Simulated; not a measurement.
# Zr3N4 (I-43d): a band-gap study from PBE to G0W0 at the band limit

The study climbs from cheap functionals to G0W0 on Zr3N4 (I-43d) and then asks what each convergence step is worth.

Main program and level: unnamed code; density functionals, hybrids, G0W0, plane waves, PAW.

**1. The starting structure**

The structure is cubic, space group I-43d (No. 220). Conventional cell: a = 6.740 Å, b = 6.740 Å, c = 6.740 Å, α = 90.00°, β = 90.00°, γ = 90.00°. Zr has 8 N at 2.19 to 2.49 Å nearest. N has 6 Zr at 2.19 to 2.49 Å nearest. Farther neighbours and most contacts between anions are not listed.

Structure file:

```
Zr N
1.0
    -3.37000    3.37000    3.37000
     3.37000   -3.37000    3.37000
     3.37000    3.37000   -3.37000
Zr N
6 8
Direct
  0.25000 0.62500 0.37500
  0.37500 0.25000 0.62500
  0.75000 0.87500 0.12500
  0.12500 0.75000 0.87500
  0.62500 0.37500 0.25000
  0.87500 0.12500 0.75000
  0.12600 0.12600 0.12600
  0.87400 0.50000 0.00000
  0.50000 0.00000 0.37400
  0.00000 0.87400 0.50000
  0.37400 0.50000 0.00000
  0.62600 0.62600 0.62600
  0.00000 0.37400 0.50000
  0.50000 0.00000 0.87400
```

The cell and positions come from the Crystallography Open Database and are kept as given unless a step says otherwise.

**2. PBE bands**

Levels along a band path, at the cheap level, show where the edges lie and whether the meshes to come will hold them.

This step: DFT, PBE, plane waves, PAW; PAW set soft_1.

input.yaml reads:

```yaml
crystal:
  lattice:
    - [-3.37, 3.37, 3.37]
    - [3.37, -3.37, 3.37]
    - [3.37, 3.37, -3.37]
  atoms:
    - { symbol: Zr, position: [0.25, 0.625, 0.375] }
    - { symbol: Zr, position: [0.375, 0.25, 0.625] }
    - { symbol: Zr, position: [0.75, 0.875, 0.125] }
    - { symbol: Zr, position: [0.125, 0.75, 0.875] }
    - { symbol: Zr, position: [0.625, 0.375, 0.25] }
    - { symbol: Zr, position: [0.875, 0.125, 0.75] }
    - { symbol: "N", position: [0.126, 0.126, 0.126] }
    - { symbol: "N", position: [0.874, 0.5, 0.0] }
    - { symbol: "N", position: [0.5, 0.0, 0.374] }
    - { symbol: "N", position: [0.0, 0.874, 0.5] }
    - { symbol: "N", position: [0.374, 0.5, 0.0] }
    - { symbol: "N", position: [0.626, 0.626, 0.626] }
    - { symbol: "N", position: [0.0, 0.374, 0.5] }
    - { symbol: "N", position: [0.5, 0.0, 0.874] }
kpoints:
  mp_grid: { grid: [6, 6, 6] }
  band_path:
    path:
      - [[0.0, 0.0, 0.0], [0.5, -0.5, 0.5], [0.0, 0.0, 0.5], [0.0, 0.0, 0.0], [0.25, 0.25, 0.25], [0.5, -0.5, 0.5]]
      - [[0.25, 0.25, 0.25], [0.0, 0.0, 0.5]]
    npoints: 10
hamiltonian:
  xc: pbe
  pseudopotentials: { kind: paw, paw: { folder: soft_1 } }
scf:
  occupations: { method: fermi_dirac, width: 0.02 }
  n_extra_bands: 8
output:
  eigenvalues: true
  write_density: true
  write_potential: true
  elf: true
  volumetric_format: npy
```

Launch:

```sh
> dft run input.yaml --threads 2 --pin off --max-ram 73728MiB --backend cuda --events-out ev --progress --plain --runs-dir out --devices 1 --max-vram 13GiB
```

Numbers of over 12 decimals in the logs are rounded to 6 here.

What it wrote:

```text
scf.n_extra_bands = 8 over 56 filled bands (N_el = 112.0): the run solves 64 bands
GPUs: using 1 of 1 available (devices: 1).
Engine: dft, x86_64-unknown-linux-gnu
Pseudopotentials: kind: paw
Pseudopotential: Zr, paw, valence charge 12, recommended cutoff 420 eV (normal), soft_1/Zr.paw
Pseudopotential: N, paw, valence charge 5, recommended cutoff 420 eV (normal), soft_1/N.paw
Functional definition: PBE
  parameter kappa = 0.804
  parameter beta = 0.066725
  exchange = pbe_x(kappa = kappa, mu = beta*pi^2/3)
  correlation = pbe_c(beta = beta)
device memory: the entry about to start is reckoned to put 3.1 GiB on a device that reports 76.2 GiB free (of which the cap on the GPU budget leaves the run 13.0 GiB)
GPU FFT provider: cuFFT
GPU libraries: cuBLAS 13.8.2, cuFFT 12.4.0, cuSOLVER 12.3.4
Crystal: 14 atoms, lattice volume = 153.091 Å³
Basis set: ecut = 420 eV, 3043 PW (Γ)
Bands: 64, of which v1, the nominal top of the filled ones, is band 56 counted from 1 (55 counted from 0)
Symmetry: 24 space group operations
Space group: I-43d (ITA 220), of the structure as read, at distance tolerance 5.3e-5 Å
k-points: 16 of 216 (time reversal used)
Non-local potential: Zr, projectors of the file, l = 0: 3, l = 1: 2, l = 2: 2, l = 3: 1
Non-local potential: N, projectors of the file, l = 0: 2, l = 1: 2, l = 2: 1
PAW form: soft (Blöchl's): semilocal exchange-correlation on the pseudo side does not see the compensation charge
PAW one-centre angular grid: Zr, 590 points (default); XC on 64 Gauss nodes
PAW one-centre angular grid: N, 110 points (default); XC on 64 Gauss nodes
Initial density: superposition of atomic densities (chi_scale 0.1, normalization cell, long waves kept (reshape's long-wave potential 0.00 eV rms))
Initial wavefunctions: pseudopotential atomic-orbital guess
GPU buffer pool allocated for 64000 grid points (all kernels)
GPU transforms: local potential and band sums: pruned to the plane-wave sphere, on 40×40×40
Functional: x = pbe(κ = 0.804, μ = 0.219515), c = pbe(β = 0.066725)
SCF iter   1: F=—  HF=-28197.924380 eV  |F-HF|=—  |Δ(HF+E_count)|=         —  Δρ=7.53e-2  dr2=1.05e1  ethr=3.10e-3  ⟨swp⟩=5.1  Hψ=3701  notcnv=0
preconditioner: auto → Resta (q_TF=auto, 2.590 Å⁻¹)  ε∞=4.4  [insulator: Δε(μ)=1.594 eV  Ē_g=16.208 eV  σ=0.020 eV  W_gap=1.00  n_scr=42 (ndim 8)  ℏωp=30.0 eV  f_vac=0.000  D(μ)=0.00/eV (n_scr^D=0)  ε∞_Penn≈4.4]
SCF iter   2: F=—  HF=-28195.961660 eV  |F-HF|=—  |Δ(HF+E_count)|=    1.96e0  Δρ=3.74e-2  dr2=1.02e0  ethr=3.10e-3  ⟨swp⟩=3.0  Hψ=1862  notcnv=0  defer=49
SCF iter   3: F=—  HF=-28195.887408 eV  |F-HF|=—  |Δ(HF+E_count)|=   7.43e-2  Δρ=1.84e-2  dr2=2.82e-1  ethr=9.12e-4  ⟨swp⟩=2.1  Hψ=1443  notcnv=0  defer=49
SCF iter   4: F=—  HF=-28195.905498 eV  |F-HF|=—  |Δ(HF+E_count)|=   1.81e-2  Δρ=6.70e-3  dr2=3.98e-2  ethr=2.52e-4  ⟨swp⟩=2.0  Hψ=1054  notcnv=0  defer=49
SCF iter   5: F=—  HF=-28195.910331 eV  |F-HF|=—  |Δ(HF+E_count)|=   4.83e-3  Δρ=1.18e-3  dr2=1.25e-3  ethr=3.55e-5  ⟨swp⟩=2.9  Hψ=1554  notcnv=0  defer=49
SCF iter   6: F=—  HF=-28195.910425 eV  |F-HF|=—  |Δ(HF+E_count)|=   9.40e-5  Δρ=1.77e-4  dr2=2.88e-5  ethr=1.12e-6  ⟨swp⟩=2.2  Hψ=1572  notcnv=0  defer=49
SCF iter   7: F=—  HF=-28195.910391 eV  |F-HF|=—  |Δ(HF+E_count)|=   3.43e-5  Δρ=1.97e-5  dr2=3.50e-7  ethr=2.57e-8  ⟨swp⟩=2.7  Hψ=1881  notcnv=0  defer=49
SCF iter   8: F=-28195.910391 eV  HF=-28195.910391 eV  |F-HF|=3.64e-12  |Δ(HF+E_count)|=   7.86e-9  Δρ=2.75e-6  dr2=5.67e-9  ethr=8.93e-11  ⟨swp⟩=10.2  Hψ=2996  notcnv=0
SCF 1 converged in 8 iterations: F = -28195.910391 eV  dr2 = 5.67e-9
[...]
device memory: the entry about to start is reckoned to put 2.5 GiB on a device that reports 70.5 GiB free (of which the cap on the GPU budget leaves the run 13.0 GiB)
NSCF: frozen V_eff on 62 k-points
SCF converged after 8 iterations
Free energy (F): -28195.910391 eV
Harris-Foulkes:  -28195.910391 eV  (|F-HF|=3.64e-12)
Internal energy: -28195.910391 eV  (E = F + TS)
E sigma→0 (E₀):  -28195.910391 eV
Fermi energy:    16.547046 eV
--- Per-component energies (eV) ---
  E_band       = -90.199308
  E_kinetic    = 2944.485451
  E_local      = -3615.781609  (includes V_loc(G=0)·N_el)
  E_nonlocal   = 716.040573
  E_hartree    = 1153.943638
  E_xc         = -1419.399246
  E_vxc        = -1720.499206  (∫ρ·V_xc dr)
  E_paw        = -18802.741216  (= ΣΔE_a)
  E_vpaw       = -722.336590  (= ΣTr[D̂ρ^β])
  E_aug_tail   = 0.006327  (compensation charges beyond the density's cutoff)
  E_ewald      = -9172.464309
  E_smearing   = -0.000000  (= −TS)
  E_closure    = -0.000000  (closes the sum)
  Σ components = -28195.910391   (vs F -28195.910391, Δ=0.00e0)
--- Band table (eV; the first three rows and the last of 16) ---
  k-point 0: bands = [... 52 lower, 14.9531, 16.1982, 16.1982, 16.1982, 16.8877, 16.8877, 17.7007, 17.7007, ... 4 higher]
  k-point 1: bands = [... 52 lower, 14.8875, 15.7262, 15.9592, 16.0670, 17.2634, 17.3267, 17.9483, 18.0165, ... 4 higher]
  k-point 2: bands = [... 52 lower, 14.9306, 14.9899, 15.3429, 15.6889, 17.9703, 18.0730, 18.3552, 18.5715, ... 4 higher]
  k-point 15: bands = [... 52 lower, 15.6430, 15.6430, 15.6430, 15.6430, 19.6000, 19.6000, 19.6000, 19.6000, ... 4 higher]
```

Elapsed: 9.9 s, on 1 × NVIDIA H100 80GB HBM3 (shared by 6 runs) with 2 threads of AMD EPYC 7R13 (Zen 3), shared host; peak memory 0.94 GiB.

Reading the cycles: dr2 is the Hartree energy of the density residual (eV), the measure of convergence; HF is the Harris–Foulkes estimate of the energy, which meets the free energy F at convergence.

This step gave:

* filled bands: 56
* gap: 0.6895 eV
* valence top at: Γ
* conduction bottom at: Γ
* least direct gap: 0.6895 eV

The gap is direct, at Γ.

The electronic bands at the labelled points (eV, zero at the top of the highest nominally filled band):

```tsv
point	band 53	band 54	band 55	band 56	band 57	band 58	band 59	band 60
Γ	-1.25	0.00	0.00	0.00	0.69	0.69	1.50	1.50
halfway	-1.18	-1.18	-0.49	-0.49	1.81	2.29	2.30	2.30
H	-0.56	-0.56	-0.56	-0.56	3.40	3.40	3.40	3.40
halfway	-1.04	-1.04	-0.77	-0.77	2.51	2.51	2.82	2.82
N	-1.53	-1.53	-0.91	-0.91	2.26	2.26	2.34	2.34
halfway	-1.28	-0.89	-0.52	-0.30	1.41	1.52	2.03	2.04
Γ	-1.25	0.00	0.00	0.00	0.69	0.69	1.50	1.50
halfway	-1.53	-1.22	-0.52	-0.52	1.68	1.68	2.19	2.19
P	-1.71	-1.71	-1.35	-1.35	2.34	2.34	2.87	2.87
halfway	-1.34	-1.34	-0.87	-0.87	2.39	2.51	2.51	2.68
H	-0.56	-0.56	-0.56	-0.56	3.40	3.40	3.40	3.40
jump to P	-1.71	-1.71	-1.35	-1.35	2.34	2.34	2.87	2.87
halfway	-1.56	-1.56	-1.04	-1.04	2.22	2.22	2.46	2.46
N	-1.53	-1.53	-0.91	-0.91	2.26	2.26	2.34	2.34
```

Valence density in the ac plane of the conventional cell at fractional y = 0.063, with atoms of N within 0.2 Å of it. It is the smooth field of the valence electrons, not physical close to the nuclei.

Ten even steps from '_' (0.1 e/Å³) to '@' (3.9 e/Å³), each cell a mean:
```
::--::______::**%%##::..::##@@##::__..
__....______::**%%##::__..--==--..____
__::--::____..--==--..________________
..++##**::______..____________________
::##@@%%--____________________________
..++%%**::____________________....____
__::--::______________________....____
______________......__________________
______________......__________________
....__________________________________
......________________________________
....________....______________________
__________..==++--..____....__________
__________--##@@##::____....__________
__________--##@@##::__________________
..::..____..==++--..__________________
++##==..____......________..::..____::
##%%##::______......____..++##++....--
**##++..____..--++--....--%%@@##--..::
```
Columns run along a (6.7 Å), rows up along c (6.7 Å), edges of the conventional cell, whose origin can differ from the input's. Atoms in or near the plane, at fractional coordinates: N at (0.06, 0.06), N at (0.44, 0.94).

Electrostatic potential energy in the ac plane of the conventional cell at fractional y = 0.063, with atoms of N within 0.2 Å of it. With pseudopotentials it is smooth inside the atoms' cores, unlike the true potential.

Ten even steps from '_' (-37 eV) to '@' (18 eV), each cell a mean:
```
%%##%%@@@@@@%%::__..##%%==______==%%@@
@@%%%%%%@@@@%%::__::##@@##--::==##%%@@
##++==++##@@@@**==**@@@@%%######%%@@@@
++..__..==%%@@@@@@@@@@@@@@@@@@@@@@@@%%
==______--##@@@@@@@@@@@@@@@@@@@@@@@@%%
++..__..==%%@@@@@@@@@@@@@@@@@@@@@@@@%%
##++--==##@@@@@@@@%%@@@@@@@@@@@@@@@@@@
@@%%%%%%@@@@@@@@%%%%@@@@@@@@@@@@@@@@@@
@@@@@@@@@@@@@@@@%%@@@@@@@@@@@@@@@@@@@@
@@@@@@@@@@@@@@@@@@@@@@@@@@@@%%@@@@@@@@
%%%%@@@@@@@@@@@@@@@@@@@@@@@@@@@@@@@@@@
%%@@@@@@@@%%##**##%%@@@@@@@@@@@@@@@@@@
@@@@@@@@%%++::..--**@@@@@@@@@@@@@@@@@@
@@@@@@@@##--______++%%@@@@@@@@@@@@@@@@
@@@@@@@@##--______==%%@@@@@@@@@@@@@@@@
%%##%%@@%%++::..--**%%@@@@@@%%%%@@@@@@
==::==%%@@%%##**##%%@@@@%%**++**%%@@%%
..__::##@@@@@@%%%%@@@@%%++::__::++%%##
--..==%%@@@@@@**==**%%%%--______==%%%%
```
Columns run along a (6.7 Å; values clipped at the 3rd and 97th percentile), rows up along c (6.7 Å), edges of the conventional cell, whose origin can differ from the input's. Atoms in or near the plane, at fractional coordinates: N at (0.06, 0.06), N at (0.44, 0.94).

**3. LDA**

Another semilocal functional, at almost no cost, to see the spread among them.

This step: DFT, LDA, plane waves, PAW; PAW set soft_1.

Changes to input.yaml since step 2:

```diff
@@ -24,10 +24,12 @@
     path:
-      - [[0.0, 0.0, 0.0], [0.5, -0.5, 0.5], [0.0, 0.0, 0.5], [0.0, 0.0, 0.0], [0.25, 0.25, 0.25], [0.5, -0.5, 0.5]]
-      - [[0.25, 0.25, 0.25], [0.0, 0.0, 0.5]]
-    npoints: 10
+      - [0.0, 0.0, 0.0]
+      - [0.5, -0.5, 0.5]
+      - [0.0, 0.0, 0.5]
+      - [0.25, 0.25, 0.25]
+    npoints: 1
 hamiltonian:
-  xc: pbe
-  pseudopotentials: { kind: paw, paw: { folder: soft_1 } }
+  xc: lda
+  pseudopotentials: { kind: paw, paw: { folder: soft_1 }, xc_functional: pbe }
 scf:
-  occupations: { method: fermi_dirac, width: 0.02 }
+  occupations: { method: fixed }
   n_extra_bands: 8
```

What it wrote:

```text
[...]
GPUs: using 1 of 1 available (devices: 1).
[...]
GPU FFT provider: cuFFT
GPU libraries: cuBLAS 13.8.2, cuFFT 12.4.0, cuSOLVER 12.3.4
Crystal: 14 atoms, lattice volume = 153.091 Å³
Basis set: ecut = 420 eV, 3043 PW (Γ)
Bands: 64, of which v1, the nominal top of the filled ones, is band 56 counted from 1 (55 counted from 0)
Symmetry: 24 space group operations
[...]
--- Band table (eV; the first three rows and the last of 16) ---
  k-point 0: bands = [... 52 lower, 14.6401, 15.8874, 15.8874, 15.8874, 16.5088, 16.5088, 17.3289, 17.3289, ... 4 higher]
  k-point 1: bands = [... 52 lower, 14.5719, 15.4165, 15.6459, 15.7555, 16.8930, 16.9553, 17.5824, 17.6521, ... 4 higher]
  k-point 2: bands = [... 52 lower, 14.6194, 14.6712, 15.0240, 15.3741, 17.6094, 17.7146, 18.0022, 18.2124, ... 4 higher]
  k-point 15: bands = [... 52 lower, 15.3273, 15.3273, 15.3273, 15.3273, 19.2556, 19.2556, 19.2556, 19.2556, ... 4 higher]
[key lines of the parts left out:]
SCF converged after 8 iterations
Free energy (F): -27480.058295 eV
Fermi energy:    15.887433 eV
```

Wall time 6.5 s (1 × NVIDIA H100 80GB HBM3 (shared by 6 runs) with 2 threads); peak memory 0.93 GiB; 4.7 s of CPU time.

Numbers from this step:

```
gap                  : 0.6213 eV
valence top at       : Γ
conduction bottom at : Γ
least direct gap     : 0.6213 eV
```

The gap stands −0.07 eV against PBE.

**4. PBEsol**

This step: DFT, PBEsol, plane waves, PAW; PAW set soft_1.

Changes to input.yaml since step 3:

```diff
@@ -30,3 +30,3 @@
 hamiltonian:
-  xc: lda
+  xc: pbesol
   pseudopotentials: { kind: paw, paw: { folder: soft_1 }, xc_functional: pbe }
@@ -37,5 +37 @@
   eigenvalues: true
-  write_density: true
-  write_potential: true
-  elf: true
-  volumetric_format: npy
```

What it wrote:

```text
[...]
GPUs: using 1 of 1 available (devices: 1).
[...]
GPU FFT provider: cuFFT
GPU libraries: cuBLAS 13.8.2, cuFFT 12.4.0, cuSOLVER 12.3.4
Crystal: 14 atoms, lattice volume = 153.091 Å³
Basis set: ecut = 420 eV, 3043 PW (Γ)
Bands: 64, of which v1, the nominal top of the filled ones, is band 56 counted from 1 (55 counted from 0)
Symmetry: 24 space group operations
[...]
--- Band table (eV; the first three rows and the last of 16) ---
  k-point 0: bands = [... 52 lower, 14.8183, 16.0756, 16.0756, 16.0756, 16.6988, 16.6988, 17.5212, 17.5212, ... 4 higher]
  k-point 1: bands = [... 52 lower, 14.7506, 15.5979, 15.8332, 15.9426, 17.0835, 17.1455, 17.7741, 17.8430, ... 4 higher]
  k-point 2: bands = [... 52 lower, 14.7947, 14.8518, 15.2087, 15.5587, 17.8015, 17.9028, 18.1876, 18.4069, ... 4 higher]
  k-point 15: bands = [... 52 lower, 15.5122, 15.5122, 15.5122, 15.5122, 19.4504, 19.4504, 19.4504, 19.4504, ... 4 higher]
[key lines of the parts left out:]
SCF converged after 7 iterations
Free energy (F): -27823.175539 eV
Fermi energy:    16.075635 eV
```

Run time: 3.9 s. Hardware: 1 × NVIDIA H100 80GB HBM3 (shared by 6 runs) with 2 threads; peak memory 0.93 GiB; 5.3 s of CPU time.

Numbers from this step:

```
gap                  : 0.6232 eV
valence top at       : Γ
conduction bottom at : Γ
least direct gap     : 0.6232 eV
```

The gap stands −0.07 eV against PBE.

**5. PBE+SOC**

Spin-orbit coupling can split or shift the edges; a non-collinear run measures by how much.

This step: DFT, PBE with spin-orbit coupling, plane waves, PAW; PAW set soft_1.

Changes to input.yaml since step 4:

```diff
@@ -30,7 +30,10 @@
 hamiltonian:
-  xc: pbesol
-  pseudopotentials: { kind: paw, paw: { folder: soft_1 }, xc_functional: pbe }
+  xc: pbe
+  pseudopotentials: { kind: paw_fr, paw: { folder: soft_1 } }
 scf:
-  occupations: { method: fixed }
-  n_extra_bands: 8
+  occupations: { method: fermi_dirac, width: 0.02 }
+  n_extra_bands: 16
+magnetization:
+  noncollinear: true
+  spin_orbit: true
 output:
```

What it wrote:

```text
[...]
GPUs: using 1 of 1 available (devices: 1).
[...]
non-collinear run that drives no moment, with spin-orbit: no starting moment large enough to seed its density (crystal.atoms[].spin), no starting occupations that ask for one, no magnetisation constraint and no magnetic field, so the semilocal B_xc is pinned to zero
[...]
GPU FFT provider: cuFFT
[...]
k-point 0: bands = [... 108 lower, 16.2232, 16.2232, 16.2232, 16.2232, 16.8871, 16.8871, 16.8871, 16.8871, ... 12 higher]
  k-point 1: bands = [... 108 lower, 15.9565, 15.9570, 16.0714, 16.0738, 17.2545, 17.2698, 17.3192, 17.3359, ... 12 higher]
  k-point 2: bands = [... 108 lower, 15.3405, 15.3441, 15.6902, 15.6902, 17.9586, 17.9774, 18.0603, 18.0914, ... 12 higher]
  k-point 15: bands = [... 108 lower, 15.6438, 15.6438, 15.6438, 15.6438, 19.5892, 19.5892, 19.5892, 19.5892, ... 12 higher]
[key lines of the parts left out:]
SCF converged after 8 iterations
Magnetization: |M| = 0.0000 μB,  M = (+0.0000, +0.0000, +0.0000) μB
Free energy (F): -28201.042073 eV
Fermi energy:    16.555306 eV
```

Elapsed: 6.4 s, on 1 × NVIDIA H100 80GB HBM3 (shared by 6 runs) with 2 threads; peak memory 0.99 GiB.

This step gave:

* gap: 0.6638 eV
* valence top at: Γ
* conduction bottom at: Γ
* least direct gap: 0.6638 eV

The gap stands −0.03 eV against PBE.

**6. HSE06**

HSE06 mixes in a quarter of exact exchange at short range. Exchange couples all pairs of k points, which makes a full band path dear, so levels are read on the mesh and at chosen points.

This step: DFT, HSE06, plane waves, PAW; PAW set soft_1.

Changes to input.yaml since step 5:

```diff
@@ -21,3 +21,3 @@
 kpoints:
-  mp_grid: { grid: [6, 6, 6] }
+  mp_grid: { grid: [4, 4, 4] }
   band_path:
@@ -30,10 +30,7 @@
 hamiltonian:
-  xc: pbe
-  pseudopotentials: { kind: paw_fr, paw: { folder: soft_1 } }
+  xc: hse06
+  pseudopotentials: { kind: paw, paw: { folder: soft_1 } }
 scf:
-  occupations: { method: fermi_dirac, width: 0.02 }
-  n_extra_bands: 16
-magnetization:
-  noncollinear: true
-  spin_orbit: true
+  occupations: { method: fixed }
+  n_extra_bands: 8
 output:
```

What it wrote:

```text
[...]
GPUs: using 1 of 1 available (devices: 1).
[...]
davidson cushion auto → on  (no smearing: the cushion is to keep the highest requested band from converging to the state above it; pin scf.eigensolver.cushion to override)
[...]
GPU FFT provider: cuFFT
GPU libraries: cuBLAS 13.8.2, cuFFT 12.4.0, cuSOLVER 12.3.4
Crystal: 14 atoms, lattice volume = 153.091 Å³
Basis set: ecut = 420 eV, 3043 PW (Γ)
[...]
Fermi energy:    15.663450 eV
[...]
--- Band table (eV; the first three rows and the last of 8) ---
  k-point 0: bands = [... 52 lower, 14.2621, 15.6634, 15.6634, 15.6634, 17.2344, 17.2344, 18.1113, 18.1113, ... 4 higher]
  k-point 1: bands = [... 52 lower, 14.2481, 14.6754, 15.0972, 15.3480, 17.9829, 18.1153, 18.6827, 18.6953, ... 4 higher]
  k-point 2: bands = [... 52 lower, 14.0007, 14.0007, 14.6929, 14.6929, 18.9329, 18.9329, 18.9881, 18.9881, ... 4 higher]
  k-point 7: bands = [... 52 lower, 15.0342, 15.0342, 15.0342, 15.0342, 20.1736, 20.1736, 20.1736, 20.1736, ... 4 higher]
[key lines of the parts left out:]
Free energy (F): -28209.891361 eV
```

The job ended after 35 s (1 × NVIDIA H100 80GB HBM3 (shared by 6 runs) with 2 threads; peak memory 1.6 GiB).

This step gave:

```
gap                  : 1.571 eV
valence top at       : Γ
conduction bottom at : Γ
least direct gap     : 1.571 eV
```

The gap stands +0.88 eV against PBE.

(Continued in part 2 of 3.)

[Paths, hosts, dates, memory and timing lines, banners, echoed tables and standing remarks are left out of the program output.]

[Logs are printed without paths, hosts, clocks, repeated set-up lines and the standing remarks that a program may print on its own settings, such as how far it seeks lower states.]

[Runs of the session that timed out or met a known fault of the program may be left out.]

[Cells called generated may have been cut or substituted from an entry of the Crystallography Open Database or the Materials Project.]

[Hosts, paths, dates, database ids (printed as entryN), source tags and the programs' standing remarks are cut or masked in the printed files.]
